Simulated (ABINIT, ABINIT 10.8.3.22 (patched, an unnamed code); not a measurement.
**KI (Pm-3m): G0W0 with ABINIT, start to end**

Aim: the G0W0 gap of KI (Pm-3m) on LDA, step by step.

Calculated with ABINIT 10.8.3.22 (patched build); LDA and many-body steps on it, plane waves.

Most raw output is cut from this account.

**1. The starting structure**

Symmetry: Pm-3m, No. 221, cubic system. The conventional cell has a = 4.291 Å, b = 4.291 Å, c = 4.291 Å, α = 90.00°, β = 90.00°, γ = 90.00°. Nearest to K lie 8 I at 3.72 Å. Nearest to I lie 8 K at 3.72 Å. Farther neighbours and most contacts between anions are not listed.

The cell and positions are those that the Materials Project relaxed with its own functionals (PBE, PBE+U or r2SCAN), kept fixed. This is not the form that KI usually takes at ambient conditions. Spin-orbit coupling is left out unless a step names it.

**2. Ground state**

This step: ABINIT 10.8.3.22 (patched build); DFT, LDA, plane waves, norm-conserving pseudopotentials.

The ground-state density comes first.

Input file run.abi:

```
acell 3*1.0 Angstrom
rprim 
  4.291196660000 0.000000000000 0.000000000000
  0.000000000000 4.291196660000 0.000000000000
  0.000000000000 0.000000000000 4.291196660000
ntypat 2
znucl 19 53
natom 2
typat 1 2
xred 
  0.000000000000 0.000000000000 0.000000000000
  0.500000000000 0.500000000000 0.500000000000
pp_dirpath "pseudos"
pseudos "K.upf, I.upf"
ecut 32
ngkpt 6 6 6
nshiftk 1
shiftk 0 0 0
kptopt 1
chksymbreak 0
nband 13
occopt 1
tolvrs 1e-10
nstep 60
prtwf 0
optforces 0
optstress 0
indata_prefix "in"
outdata_prefix "out"
tmpdata_prefix "tmp"
```

The run is started by

```
$ abinit run.abi > log
```

Run time: 26 s. Hardware: 1 MPI rank of Arm Neoverse V2, shared host; peak memory 0.09 GiB.

This step gave:

```yaml
total_energy: -1171.1969 eV
gap: 2.984 eV
k_of_the_valence_top: 0.5, 0.5, 0
k_of_the_conduction_bottom: 0, 0, 0
least_direct_gap: 3.352 eV
```

The gap is indirect, with the least direct gap 0.37 eV higher.

**3. Bands along the symmetry lines**

Levels along a band path, at the cheap level, show where the edges lie and whether the meshes to come will hold them.

Input file run.abi:

```
acell 3*1.0 Angstrom
rprim 
  4.291196660000 0.000000000000 0.000000000000
  0.000000000000 4.291196660000 0.000000000000
  0.000000000000 0.000000000000 4.291196660000
ntypat 2
znucl 19 53
natom 2
typat 1 2
xred 
  0.000000000000 0.000000000000 0.000000000000
  0.500000000000 0.500000000000 0.500000000000
pp_dirpath "pseudos"
pseudos "K.upf, I.upf"
ecut 32
iscf -2
irdden 1
kptopt 0
nkpt 50
kpt 
  0.00000000 0.00000000 0.00000000
  0.00000000 0.06250000 0.00000000
  0.00000000 0.12500000 0.00000000
  0.00000000 0.18750000 0.00000000
  0.00000000 0.25000000 0.00000000
  0.00000000 0.31250000 0.00000000
  0.00000000 0.37500000 0.00000000
  0.00000000 0.43750000 0.00000000
  0.00000000 0.50000000 0.00000000
  0.06250000 0.50000000 0.00000000
  0.12500000 0.50000000 0.00000000
  0.18750000 0.50000000 0.00000000
  0.25000000 0.50000000 0.00000000
  0.31250000 0.50000000 0.00000000
  0.37500000 0.50000000 0.00000000
  0.43750000 0.50000000 0.00000000
  0.50000000 0.50000000 0.00000000
  0.43750000 0.43750000 0.00000000
  0.37500000 0.37500000 0.00000000
  0.31250000 0.31250000 0.00000000
  0.25000000 0.25000000 0.00000000
  0.18750000 0.18750000 0.00000000
  0.12500000 0.12500000 0.00000000
  0.06250000 0.06250000 0.00000000
  0.00000000 0.00000000 0.00000000
  0.06250000 0.06250000 0.06250000
  0.12500000 0.12500000 0.12500000
  0.18750000 0.18750000 0.18750000
  0.25000000 0.25000000 0.25000000
  0.31250000 0.31250000 0.31250000
  0.37500000 0.37500000 0.37500000
  0.43750000 0.43750000 0.43750000
  0.50000000 0.50000000 0.50000000
  0.43750000 0.50000000 0.43750000
  0.37500000 0.50000000 0.37500000
  0.31250000 0.50000000 0.31250000
  0.25000000 0.50000000 0.25000000
  0.18750000 0.50000000 0.18750000
  0.12500000 0.50000000 0.12500000
  0.06250000 0.50000000 0.06250000
  0.00000000 0.50000000 0.00000000
  0.50000000 0.50000000 0.50000000
  0.50000000 0.50000000 0.43750000
  0.50000000 0.50000000 0.37500000
  0.50000000 0.50000000 0.31250000
  0.50000000 0.50000000 0.25000000
  0.50000000 0.50000000 0.18750000
  0.50000000 0.50000000 0.12500000
  0.50000000 0.50000000 0.06250000
  0.50000000 0.50000000 0.00000000
istwfk *1
nband 15
nbdbuf 2
tolwfr 1e-08
nstep 40
prtwf 0
prtvol 0
indata_prefix "in"
outdata_prefix "out"
tmpdata_prefix "tmp"
```

The run is started by

```
$ abinit run.abi > log
```

The job ended after 58 s (1 MPI rank; peak memory 0.11 GiB).

This step gave:

* gap: 2.984 eV
* k of the valence top: 0.5, 0.5, 0
* k of the conduction bottom: 0, 0, 0
* least direct gap: 3.352 eV

The gap is 2.984 eV, as in the run before at this level.

The electronic bands at the labelled points (eV, zero at the top of the highest filled band; v1 is the highest filled band, c1 the lowest empty one):

```tsv
point	v4	v3	v2	v1	c1	c2	c3	c4
Γ	-11.27	-0.37	-0.37	-0.37	2.98	4.56	4.56	8.24
halfway	-11.11	-1.55	-0.33	-0.33	4.07	5.01	5.89	8.11
X	-10.95	-2.36	-0.30	-0.30	5.21	5.95	6.77	6.96
halfway	-10.94	-2.07	-1.12	-0.16	4.73	5.54	7.04	7.18
M	-10.93	-1.74	-1.74	0.00	3.66	5.49	6.65	6.65
halfway	-11.03	-1.50	-1.19	-0.25	4.76	5.28	6.49	7.31
Γ	-11.27	-0.37	-0.37	-0.37	2.98	4.56	4.56	8.24
halfway	-10.96	-1.32	-1.14	-1.14	5.50	5.96	5.96	6.78
R	-10.76	-1.69	-1.69	-1.69	5.42	5.42	5.42	8.64
halfway	-10.90	-1.90	-1.09	-1.00	4.97	5.54	6.44	7.01
X	-10.95	-2.36	-0.30	-0.30	5.21	5.95	6.77	6.96
jump to R	-10.76	-1.69	-1.69	-1.69	5.42	5.42	5.42	8.64
halfway	-10.85	-1.72	-1.72	-0.97	4.36	5.92	5.92	7.21
M	-10.93	-1.74	-1.74	0.00	3.66	5.49	6.65	6.65
```

**4. Empty states on the mesh, 2×2×2 mesh, 50 bands**

The sums over transitions need many empty states on a uniform mesh; this step solves for them.

Input file run.abi:

```
acell 3*1.0 Angstrom
rprim 
  4.291196660000 0.000000000000 0.000000000000
  0.000000000000 4.291196660000 0.000000000000
  0.000000000000 0.000000000000 4.291196660000
ntypat 2
znucl 19 53
natom 2
typat 1 2
xred 
  0.000000000000 0.000000000000 0.000000000000
  0.500000000000 0.500000000000 0.500000000000
pp_dirpath "pseudos"
pseudos "K.upf, I.upf"
ecut 32
ngkpt 2 2 2
nshiftk 1
shiftk 0 0 0
kptopt 1
chksymbreak 0
iscf -2
irdden 1
istwfk *1
nband 50
nbdbuf 4
tolwfr 1e-09
nstep 60
prtvol 0
indata_prefix "in"
outdata_prefix "out"
tmpdata_prefix "tmp"
```

The run is started by

```
$ abinit run.abi > log
```

The job ended after 19 s (1 MPI rank; peak memory 0.07 GiB).

This step gave:

```
gap                                                           : 2.984 eV
k of the valence top                                          : 0.5, 0.5, 0
k of the conduction bottom                                    : 0, 0, 0
least direct gap                                              : 3.352 eV
k points computed                                             : 4
lowest point of the top converged band, above the valence top : 30.81 eV
```

On this mesh the gap is 2.984 eV.

**5. Screening, 2×2×2 mesh, 46 bands, screening to 98 eV**

The RPA dielectric matrix is built and inverted for each q.

This step: RPA screening on LDA, plane waves, norm-conserving pseudopotentials.

run.abi, as its differences from that of step 4:

```diff
@@ -20,10 +20,11 @@
 chksymbreak 0
-iscf -2
-irdden 1
 istwfk *1
-nband 50
-nbdbuf 4
-tolwfr 1e-09
-nstep 60
-prtvol 0
+occopt 1
+irdwfk 1
+optdriver 3
+nband 46
+ecuteps 3.6
+inclvkb 2
+awtr 1
+symchi 1
 indata_prefix "in"
```

The run is started by

```
$ abinit run.abi > log
```

The job ended after 4.5 s (1 MPI rank; peak memory 0.14 GiB).

Numbers from this step:

| Property | Result |
| --- | --- |
| ε∞ with local fields, on this mesh, along the program's q direction | 4.534 |
| the same without local fields | 5.470 |
| plasma frequency | 16.71 eV |
| plane waves in the screening matrix | 171 |

Local fields lower ε∞ by 17 %. On a Γ-centred mesh this coarse the value itself is usually too large, while a short band sum pulls it down.

**6. Self-energy, 2×2×2 mesh, 46 bands, screening to 98 eV**

The self-energy is evaluated for the states that the input lists, and the levels follow from it, in one-shot runs by the linearised quasiparticle equation.

This step: G0W0 on LDA, plane waves, norm-conserving pseudopotentials.

run.abi, as its differences from that of step 5:

```diff
@@ -23,8 +23,17 @@
 irdwfk 1
-optdriver 3
+optdriver 4
 nband 46
+gwcalctyp 0
+ecutsigx 32
+symsigma 1
+nkptgw 2
+kptgw 
+  0.5000000000 0.5000000000 0.0000000000
+  0.0000000000 0.0000000000 0.0000000000
+bdgw 
+  6 10
+  6 11
 ecuteps 3.6
-inclvkb 2
-awtr 1
-symchi 1
+irdscr 1
+ppmodel 1
 indata_prefix "in"
```

The run is started by

```
$ abinit run.abi > log
```

Elapsed: 5.4 s, on 1 MPI rank; peak memory 0.17 GiB.

This step gave:

```yaml
g0w0_gap_on_the_points_computed: 4.852 eV
starting_gap_on_the_mesh: 2.984 eV
k_of_the_valence_top: 0.5, 0.5, 0
k_of_the_conduction_bottom: 0, 0, 0
z_at_the_valence_top: 0.807
z_at_the_conduction_bottom: 0.836
least_direct_g0w0_gap_on_the_computed_points: 5.267 eV
```

The gap on the mesh goes from 2.98 eV to 4.85 eV, a correction of +1.87 eV.

Limits: finite bands, cutoff and mesh; no spin-orbit coupling; coarse k mesh. v1 is the top filled band, c1 the lowest empty one. The levels before and after the correction (eV, zero at the valence-band top of each column):

```tsv
	conduction bottom	valence top
Kohn-Sham	2.98	0.00
G0W0	4.85	0.00
```

```tsv
	level	energy (eV)
Kohn-Sham	(0.5 0.5 0) v3-v2	-1.742
Kohn-Sham	(0.5 0.5 0) v1	0.000
Kohn-Sham	(0.5 0.5 0) c1	3.663
Kohn-Sham	(0.5 0.5 0) c2	5.491
Kohn-Sham	Γ v3-v1	-0.368
Kohn-Sham	Γ c1	2.984
Kohn-Sham	Γ c2-c3	4.563
G0W0	(0.5 0.5 0) v3-v2	-1.900
G0W0	(0.5 0.5 0) v1	0.000
G0W0	(0.5 0.5 0) c1	5.503
G0W0	(0.5 0.5 0) c2	7.785
G0W0	Γ v3-v1	-0.415
G0W0	Γ c1	4.852
G0W0	Γ c2-c3	6.621
```

**7. Where the time went**

Times are wall times on 1 MPI rank of Arm Neoverse V2, shared host, good to a factor of about two.

```tsv
step	time	share	memory (GiB)
ground state	26 s	23 %	0.09
bands along the symmetry lines	58 s	52 %	0.11
empty states on the mesh	19 s	17 %	0.07
screening	4.5 s	4 %	0.14
self-energy	5.4 s	5 %	0.17
```

**8. Summary of results**

```json
{
  "LDA gap": "2.98 eV, indirect",
  "G0W0 gap on the mesh": "4.85 eV",
  "GW settings": "2×2×2 mesh, 46 bands, screening to 98 eV, Godby-Needs plasmon pole",
  "known limits": "not at the basis limit; no spin-orbit coupling; coarse k mesh"
}
```

**Reading.** G0W0 moves the gap on the mesh from 2.98 eV to 4.85 eV (+1.87 eV), with Z of 0.81 and 0.84 at the edges. Local fields lower the RPA ε∞ on this mesh from 5.47 to 4.53; a Γ-centred mesh this coarse tends to raise both, most where the direct gap is narrow, while a short band sum lowers them. Only 2 of the mesh's irreducible points were corrected, so a valley elsewhere could overtake. The dearest step here is «bands along the symmetry lines». Bands and cutoff are finite, so the gap is not at the basis limit. The miss can reach some tenths of an eV and take either sign; the mesh is an error of its own. In the G0W0 run levels were corrected at 2 k points alone, so a gap called «on the mesh» is the least over those, and an edge elsewhere would be missed. The 2×2×2 mesh is coarse for this cell, which bears on the long-range parts of exchange and screening. The many-body steps are scalar-relativistic: spin-orbit coupling is not in them.

[Paths, hosts, dates, memory and timing lines, banners, echoed tables and standing remarks are left out of the program output.]

[Logs are printed without paths, hosts, clocks, repeated set-up lines and the standing remarks that a program may print on its own settings, such as how far it seeks lower states.]

[Runs of the session that timed out or met a known fault of the program may be left out.]

[Hosts, paths, dates, database ids (printed as entryN), source tags and the programs' standing remarks are cut or masked in the printed files.]

[G0W0 gaps are taken among the corrected bands and points alone; a level outside them can change the order at an edge.]

[Where the unnamed code stands beside ABINIT at settings called matched, ABINIT's density can come from a denser mesh and the files from another edition; pairs whose starting gaps differed by over 0.03 eV were left out, so agreement reads better than it is.]
